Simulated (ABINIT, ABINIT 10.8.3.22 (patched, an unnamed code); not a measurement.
# LiHF2 (C2/m): G0W0 on several meshes in ABINIT

Aim: the GW shift of LiHF2 (C2/m) against the k mesh.

Method: PBEsol and many-body steps on it, plane waves, in ABINIT 10.8.3.22 (patched build).

## 1. The structure

The structure is monoclinic, space group C2/m (No. 12). The conventional cell has a = 5.095 Å, b = 3.070 Å, c = 4.903 Å, α = 90.00°, β = 121.02°, γ = 90.00°. Nearest to Li lie 6 F at 2.00 to 2.04 Å. Nearest to H lie 2 F at 1.14 Å. F has 1 H at 1.14 Å and 3 Li at 2.00 to 2.04 Å nearest. Farther neighbours and most contacts between anions are not listed.

The cell and positions are those that the Materials Project relaxed with its own functionals (PBE, PBE+U or r2SCAN), kept fixed.

## 2. Empty states on the mesh, 4×4×2 mesh, 68 bands

This step: ABINIT 10.8.3.22 (patched build); DFT, PBEsol, plane waves, norm-conserving pseudopotentials.

The sums over transitions need many empty states on a uniform mesh; this step solves for them.

Input file run.abi:

```
acell 3*1.0 Angstrom
rprim 
  2.547496000000 -1.534899000000 0.000000000000
  2.547496000000 1.534899000000 0.000000000000
  -2.526944000000 -0.000000000000 4.201520000000
ntypat 3
znucl 3 1 9
natom 4
typat 1 2 3 3
xred 
  0.000000000000 0.000000000000 0.000000000000
  0.000000000000 0.000000000000 0.500000000000
  0.209803000000 0.209803000000 0.750702000000
  0.790197000000 0.790197000000 0.249298000000
pp_dirpath "pseudos"
pseudos "Li.upf, H.upf, F.upf"
ecut 36
ngkpt 4 4 2
nshiftk 1
shiftk 0 0 0
kptopt 1
chksymbreak 0
iscf -2
irdden 1
istwfk *1
nband 68
nbdbuf 6
tolwfr 1e-09
nstep 60
prtvol 0
indata_prefix "in"
outdata_prefix "out"
tmpdata_prefix "tmp"
```

Started as:

```
> abinit run.abi > log
```

Numbers of over 12 decimals in the logs are rounded to 6 here.

The program printed:

```text
.Version 10.8.3.22 of ABINIT. v10.8.2 released Aug 2026.

 Symmetries : space group C2/m (# 12); Bravais mC (1-face-center monocl.)
[... echo of the input left out ...]
== DATASET  1 ==================================================================
-   mpi_nproc: 1, omp_nthreads: -1 (-1 if OMP is not activated)

--- !DatasetInfo
iteration_state: {dtset: 1, }
dimensions: {natom: 4, nkpt: 14, mband: 68, nsppol: 1, nspinor: 1, nspden: 1, mpw: 2327, }
cutoff_energies: {ecut:  36.0, pawecutdg:  -1.0, }
[...]
2.39177    2.39417    2.44829    2.45026    2.46333    2.47582    2.53629    2.54467
   2.60056    2.61312    2.70074    2.75761    2.81141    2.84884    2.85526    2.90238
   2.92483    2.96166    2.97065    2.97343
 prteigrs : prtvol=0 or 1, do not print more k-points.

== END DATASET(S) ==============================================================
================================================================================

 -outvars: echo values of variables after computation  --------
            nband          68
             nkpt          14
          spgroup          12
 [... the other variables as echoed above ...]

 Calculation completed.
```

The job ended after 31 s (1 MPI rank of Arm Neoverse V2, shared host; peak memory 0.09 GiB).

This step gave:

```yaml
gap: 8.408 eV
k_of_the_valence_top: 0, 0, 0.5
k_of_the_conduction_bottom: 0, 0, 0
least_direct_gap: 8.531 eV
k_points_computed: 14
lowest_point_of_the_top_converged_band_above_the_valence_top: 75.8272 eV
```

On this mesh the gap is 8.408 eV.

The density comes from a self-consistent run that is not shown.

## 3. Screening, 4×4×2 mesh, 30 bands, screening to 114.3 eV

The RPA dielectric matrix is built and inverted for each q.

This step: RPA screening on PBEsol, plane waves, norm-conserving pseudopotentials.

run.abi: that of step 2 with these lines changed.

```diff
@@ -22,10 +22,11 @@
 chksymbreak 0
-iscf -2
-irdden 1
 istwfk *1
-nband 68
-nbdbuf 6
-tolwfr 1e-09
-nstep 60
-prtvol 0
+occopt 1
+irdwfk 1
+optdriver 3
+nband 30
+ecuteps 4.2
+inclvkb 2
+awtr 1
+symchi 1
 indata_prefix "in"
```

Started as:

```
> abinit run.abi > log
```

The program printed:

```text
.Version 10.8.3.22 of ABINIT. v10.8.2 released Aug 2026.

 Symmetries : space group C2/m (# 12); Bravais mC (1-face-center monocl.)
[... echo of the input left out ...]
== DATASET  1 ==================================================================
-   mpi_nproc: 1, omp_nthreads: -1 (-1 if OMP is not activated)

--- !DatasetInfo
iteration_state: {dtset: 1, }
dimensions: {natom: 4, nkpt: 14, mband: 30, nsppol: 1, nspinor: 1, nspden: 1, mpw: 2327, }
cutoff_energies: {ecut:  36.0, pawecutdg:  -1.0, }
electrons: {nelect:   1.80000000E+01, charge:   0.00000000E+00, occopt:   1.00000000E+00, tsmear:   1.00000000E-02, }

 SCREENING: Calculation of the susceptibility and dielectric matrices

 Based on a program developped by R.W. Godby, V. Olevano, G. Onida, and L. Reining.
 Incorporated in ABINIT by V. Olevano, G.-M. Rignanese, and M. Torrent.
.Using double precision arithmetic ; gwpc =  8

[... cell and pseudopotentials left out ...]
--------------------------------------------------------------------------------

 ==== K-mesh for the wavefunctions ====
 Number of points in the irreducible wedge :    14
[... list of points left out ...]
 Together with  4 symmetry operations and time-reversal symmetry
 yields    32 points in the full Brillouin Zone.

 ==== Q-mesh for the screening function ====
 Number of points in the irreducible wedge :    14
[... list of points left out ...]
 Together with  4 symmetry operations and time-reversal symmetry
 yields    32 points in the full Brillouin Zone.

 setmesh: FFT mesh size selected  =    20x   20x   30
          total number of points  =        12000

 vcoul_init : cutoff-mode = AUXILIARY_FUNCTION
 q-points for optical limit:   1
     1)      0.000010    0.000020    0.000030

- screening: taking advantage of time-reversal symmetry
- Maximum band index for partially occupied states nbvw = 9
- Remaining bands to be divided among processors   nbcw = 21
- Number of bands treated by each node ~21

 Number of electrons calculated from density =   18.0000; Expected =   18.0000
 average of density, n =  0.081179
 r_s =    1.4327
 omega_plasma =   27.4839 [eV]

 calculating chi0 at frequencies [eV] :
  1    0.000000E+00    0.000000E+00
  2    0.000000E+00    2.748392E+01

--------------------------------------------------------------------------------
  q-point number  1        q = ( 0.000000, 0.000000, 0.000000) [r.l.u.]
--------------------------------------------------------------------------------
[... chi0 elements left out ...]
 For q-point:  0.000010 0.000020 0.000030
  dielectric constant =   2.0530
  dielectric constant without local fields =   2.1438

  Average fulfillment of the sum rule on Im[epsilon] for q-point    1 :     30.15  [%]
[... wings left out ...]
  q-point number  2        q = ( 0.250000, 0.000000, 0.000000) [r.l.u.]
--------------------------------------------------------------------------------
[... chi0 elements left out ...]
  Average fulfillment of the sum rule on Im[epsilon] for q-point    2 :     43.68  [%]

 [... 12 further q-points ...]
```

The job ended after 11 s (1 MPI rank; peak memory 0.18 GiB).

Numbers from this step:

* ε∞ with local fields, on this mesh, along the program's q direction: 2.053
* the same without local fields: 2.144
* plasma frequency: 27.48 eV
* plane waves in the screening matrix: 89

Local fields lower ε∞ by 4 %. On a Γ-centred mesh this coarse the value itself is usually too large, while a short band sum pulls it down.

## 4. 4×4×2

The self-energy is evaluated for the states that the input lists, and the levels follow from it, in one-shot runs by the linearised quasiparticle equation.

This step: G0W0 on PBEsol, plane waves, norm-conserving pseudopotentials.

run.abi: that of step 3 with these lines changed.

```diff
@@ -25,8 +25,17 @@
 irdwfk 1
-optdriver 3
+optdriver 4
 nband 30
+gwcalctyp 0
+ecutsigx 36
+symsigma 1
+nkptgw 2
+kptgw 
+  0.0000000000 0.0000000000 0.5000000000
+  0.0000000000 0.0000000000 0.0000000000
+bdgw 
+  8 11
+  8 11
 ecuteps 4.2
-inclvkb 2
-awtr 1
-symchi 1
+irdscr 1
+ppmodel 1
 indata_prefix "in"
```

Started as:

```
> abinit run.abi > log
```

The program printed:

```text
.Version 10.8.3.22 of ABINIT. v10.8.2 released Aug 2026.

 Symmetries : space group C2/m (# 12); Bravais mC (1-face-center monocl.)
[... echo of the input left out ...]
== DATASET  1 ==================================================================
-   mpi_nproc: 1, omp_nthreads: -1 (-1 if OMP is not activated)

--- !DatasetInfo
iteration_state: {dtset: 1, }
dimensions: {natom: 4, nkpt: 14, mband: 30, nsppol: 1, nspinor: 1, nspden: 1, mpw: 2327, }
cutoff_energies: {ecut:  36.0, pawecutdg:  -1.0, }
electrons: {nelect:   1.80000000E+01, charge:   0.00000000E+00, occopt:   1.00000000E+00, tsmear:   1.00000000E-02, }

 SIGMA: Calculation of the GW corrections

 Based on a program developped by R.W. Godby, V. Olevano, G. Onida, and L. Reining.
 Incorporated in ABINIT by V. Olevano, G.-M. Rignanese, and M. Torrent.
.Using double precision arithmetic ; gwpc =  8

[... cell and pseudopotentials left out ...]
--------------------------------------------------------------------------------

 ==== K-mesh for the wavefunctions ====
 Number of points in the irreducible wedge :    14
[... list of points left out ...]
 Together with  4 symmetry operations and time-reversal symmetry
 yields    32 points in the full Brillouin Zone.

 ==== Q-mesh for screening function ====
 Number of points in the irreducible wedge :    14
[... list of points left out ...]
 Together with  4 symmetry operations and time-reversal symmetry
 yields    32 points in the full Brillouin Zone.

 vcoul_init : cutoff-mode = AUXILIARY_FUNCTION
 q-points for optical limit:   1
     1)      0.000010    0.000020    0.000030
 setmesh: FFT mesh size selected  =    27x   27x   45
          total number of points  =        32805

 Number of electrons calculated from density =   18.0000; Expected =   18.0000
 average of density, n =  0.081179
 r_s =    1.4327
 omega_plasma =   27.4839 [eV]

 === KS Band Gaps ===
  >>>> For spin  1
   Minimum direct gap =   8.5313 [eV], located at k-point      :   0.0000  0.0000  0.0000
   Fundamental gap    =   8.4081 [eV], Top of valence bands at :   0.0000  0.0000  0.5000
                                       Bottom of conduction at :   0.0000  0.0000  0.0000
 SIGMA fundamental parameters:
 PLASMON POLE MODEL  1
 number of plane-waves for SigmaX                 2327
 number of plane-waves for SigmaC and W             89
 number of plane-waves for wavefunctions          2327
 number of bands                                    30
 number of independent spin polarizations            1
 number of spinorial components                      1
 number of k-points in IBZ                          14
 number of q-points in IBZ                          14
 number of symmetry operations                       4
 number of k-points in BZ                           32
 number of q-points in BZ                           32
 number of frequencies for dSigma/dE                 9
 frequency step for dSigma/dE [eV]                0.25
 number of omega for Sigma on real axis              0
 max omega for Sigma on real axis  [eV]           0.00
 zcut for avoiding poles [eV]                     0.10

 EPSILON^-1 parameters (SCR file):
 dimension of the eps^-1 matrix on file             89
 dimension of the eps^-1 matrix used                89
 number of plane-waves for wavefunctions          2327
 number of bands                                    30
 number of q-points in IBZ                          14
 number of frequencies                               2
 number of real frequencies                          1
 number of imag frequencies                          1

 matrix elements of self-energy operator (all in [eV])

 Perturbative Calculation

--- !SelfEnergy_ee
iteration_state: {dtset: 1, }
kpoint     : [   0.000,    0.000,    0.500, ]
spin       : 1
KS_gap     :    9.591
QP_gap     :   14.097
Delta_QP_KS:    4.506
data: !SigmaeeData |
     Band     E0 <VxcDFT>   SigX SigC(E0)      Z dSigC/dE  Sig(E)    E-E0       E
        8  -2.711 -22.449 -30.373   4.917   0.833  -0.201 -24.952  -2.503  -5.214
        9  -2.601 -22.716 -30.636   4.958   0.832  -0.202 -25.181  -2.465  -5.065
       10   6.990 -10.436  -5.691  -2.469   0.897  -0.114  -8.394   2.041   9.032
       11   9.683 -11.936  -6.668  -2.622   0.891  -0.122  -9.579   2.357  12.040

--- !SelfEnergy_ee
iteration_state: {dtset: 1, }
kpoint     : [   0.000,    0.000,    0.000, ]
spin       : 1
KS_gap     :    8.531
QP_gap     :   12.634
Delta_QP_KS:    4.103
data: !SigmaeeData |
     Band     E0 <VxcDFT>   SigX SigC(E0)      Z dSigC/dE  Sig(E)    E-E0       E
        8  -2.809 -22.503 -30.483   4.960   0.832  -0.202 -25.015  -2.511  -5.321
        9  -2.724 -23.300 -30.563   4.651   0.836  -0.196 -25.484  -2.184  -4.908
       10   5.807 -10.780  -6.129  -2.516   0.899  -0.113  -8.861   1.919   7.727
       11  10.146  -8.563  -3.435  -2.746   0.903  -0.107  -6.411   2.151  12.298

== END DATASET(S) ==============================================================
================================================================================

 -outvars: echo values of variables after computation  --------
           etotal      0.0000000000E+00
            nband          30
             nkpt          14
          spgroup          12
 [... the other variables as echoed above ...]

 Calculation completed.
```

It took 3.2 s on 1 MPI rank; peak memory 0.18 GiB.

This step gave:

```
G0W0 gap on the points computed              : 12.64 eV
starting gap on the mesh                     : 8.408 eV
k of the valence top                         : 0, 0, 0
k of the conduction bottom                   : 0, 0, 0
Z at the valence top                         : 0.836
Z at the conduction bottom                   : 0.899
least direct G0W0 gap on the computed points : 12.64 eV
```

The gap on the mesh goes from 8.41 eV to 12.64 eV, a correction of +4.23 eV.

## 5. Empty states on the mesh, 6×6×4 mesh, 34 bands

This step: DFT, PBEsol, plane waves, norm-conserving pseudopotentials.

run.abi: that of step 4 with these lines changed.

```diff
@@ -17,3 +17,3 @@
 ecut 36
-ngkpt 4 4 2
+ngkpt 6 6 4
 nshiftk 1
@@ -22,20 +22,10 @@
 chksymbreak 0
+iscf -2
+irdden 1
 istwfk *1
-occopt 1
-irdwfk 1
-optdriver 4
-nband 30
-gwcalctyp 0
-ecutsigx 36
-symsigma 1
-nkptgw 2
-kptgw 
-  0.0000000000 0.0000000000 0.5000000000
-  0.0000000000 0.0000000000 0.0000000000
-bdgw 
-  8 11
-  8 11
-ecuteps 4.2
-irdscr 1
-ppmodel 1
+nband 34
+nbdbuf 4
+tolwfr 1e-09
+nstep 60
+prtvol 0
 indata_prefix "in"
```

Started as:

```
> abinit run.abi > log
```

The program printed:

```text
.Version 10.8.3.22 of ABINIT. v10.8.2 released Aug 2026.

 Symmetries : space group C2/m (# 12); Bravais mC (1-face-center monocl.)
[... echo of the input left out ...]
== DATASET  1 ==================================================================
-   mpi_nproc: 1, omp_nthreads: -1 (-1 if OMP is not activated)

--- !DatasetInfo
iteration_state: {dtset: 1, }
dimensions: {natom: 4, nkpt: 47, mband: 34, nsppol: 1, nspinor: 1, nspden: 1, mpw: 2327, }
cutoff_energies: {ecut:  36.0, pawecutdg:  -1.0, }
[...]
0.83642    0.85245    0.92495    0.94834    0.94847    0.99702    1.04828    1.09624
   1.16534    1.19406    1.24794    1.27851    1.42398    1.42780    1.55149    1.55361
   1.62304    1.70821
 prteigrs : prtvol=0 or 1, do not print more k-points.

== END DATASET(S) ==============================================================
================================================================================

 -outvars: echo values of variables after computation  --------
            nband          34
             nkpt          47
          spgroup          12
 [... the other variables as echoed above ...]

 Calculation completed.
```

It took 38 s on 1 MPI rank; peak memory 0.11 GiB.

This step gave:

| Item | Value |
| --- | --- |
| gap | 8.408 eV |
| k of the valence top | 0, 0, 0.5 |
| k of the conduction bottom | 0, 0, 0 |
| least direct gap | 8.531 eV |
| k points computed | 47 |
| lowest point of the top converged band, above the valence top | 41.45 eV |

On this mesh the gap is 8.408 eV.

(Part 1 of 2 ends here.)

[Paths, hosts, dates, memory and timing lines, banners, echoed tables and standing remarks are left out of the program output.]

[Logs are printed without paths, hosts, clocks, repeated set-up lines and the standing remarks that a program may print on its own settings, such as how far it seeks lower states.]

[Runs of the session that timed out or met a known fault of the program may be left out.]

[Hosts, paths, dates, database ids (printed as entryN), source tags and the programs' standing remarks are cut or masked in the printed files.]

[G0W0 gaps are taken among the corrected bands and points alone; a level outside them can change the order at an edge.]

[Where the unnamed code stands beside ABINIT at settings called matched, ABINIT's density can come from a denser mesh and the files from another edition; pairs whose starting gaps differed by over 0.03 eV were left out, so agreement reads better than it is.]
